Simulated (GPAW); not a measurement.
CdTe (F-43m), treated twice.

The database entry behind the starting cell differs from later determinations by our own check (an axis about 1.1 % short against later determinations), so it need not match the best structure at ambient conditions.

The structure is cubic, space group F-43m (No. 216). Conventional cell: a = 6.410 Å, b = 6.410 Å, c = 6.410 Å, α = 90.00°, β = 90.00°, γ = 90.00°. Cd has 4 Te at 2.78 Å nearest. Nearest to Te lie 4 Cd at 2.78 Å. Farther neighbours and most contacts between anions are not listed.

```
Cd Te
1.0
     0.00000    3.20500    3.20500
     3.20500    0.00000    3.20500
     3.20500    3.20500    0.00000
Cd Te
1 1
Direct
  0.00000 0.00000 0.00000
  0.25000 0.25000 0.25000
```

The cell and positions come from the Crystallography Open Database and are kept as given unless a step says otherwise. Spin-orbit coupling is left out unless a run names it.

The first (GPAW, G0W0 on LDA, PAW, 4×4×4 mesh, 274 bands, screening to 150 eV, Godby-Needs plasmon pole) moved the gap on the mesh from 0.61 eV to 1.54 eV.

Question: What gap does the second give (GPAW, G0W0 on LDA, PAW, 4×4×4 mesh, 274 bands, screening to 150 eV, full frequency, Hilbert transform)?

1.49 eV, that is −0.05 eV from the first. These two treatments agree here; that need not hold for other pole counts or grids.

These stock PAW sets were not made for GW; the filled d or f shell of Te lies in the frozen core, which bears on start and correction.

In the G0W0 run levels were corrected at 1 k point alone, so a gap called «on the mesh» is the least over those, and an edge elsewhere would be missed.

Measured cost of this study's runs, whether or not they are used above (GPAW, LDA, CdTe, 2 atoms, k-mesh 4×4×4, cutoff 450 eV), all on 4 MPI ranks of AMD EPYC 7571, shared host:

| run | bands | screening cutoff | frequencies | wall time |
| --- | --- | --- | --- | --- |
| states at fixed density | 284 | – | – | 22 s |
| G0W0 | 274 | 150 eV | plasmon pole | 3.7 min |
| G0W0 | 274 | 150 eV | full frequency | 10 min |

Each time is that of one step. Some steps read the files of earlier runs, which need not all be listed here.

[Paths, hosts, dates, memory and timing lines, banners, echoed tables and standing remarks are left out of the program output.]

[Logs are printed without paths, hosts, clocks, repeated set-up lines and the standing remarks that a program may print on its own settings, such as how far it seeks lower states.]

[Runs of the session that timed out or met a known fault of the program may be left out.]

[Hosts, paths, dates, database ids (printed as entryN), source tags and the programs' standing remarks are cut or masked in the printed files.]
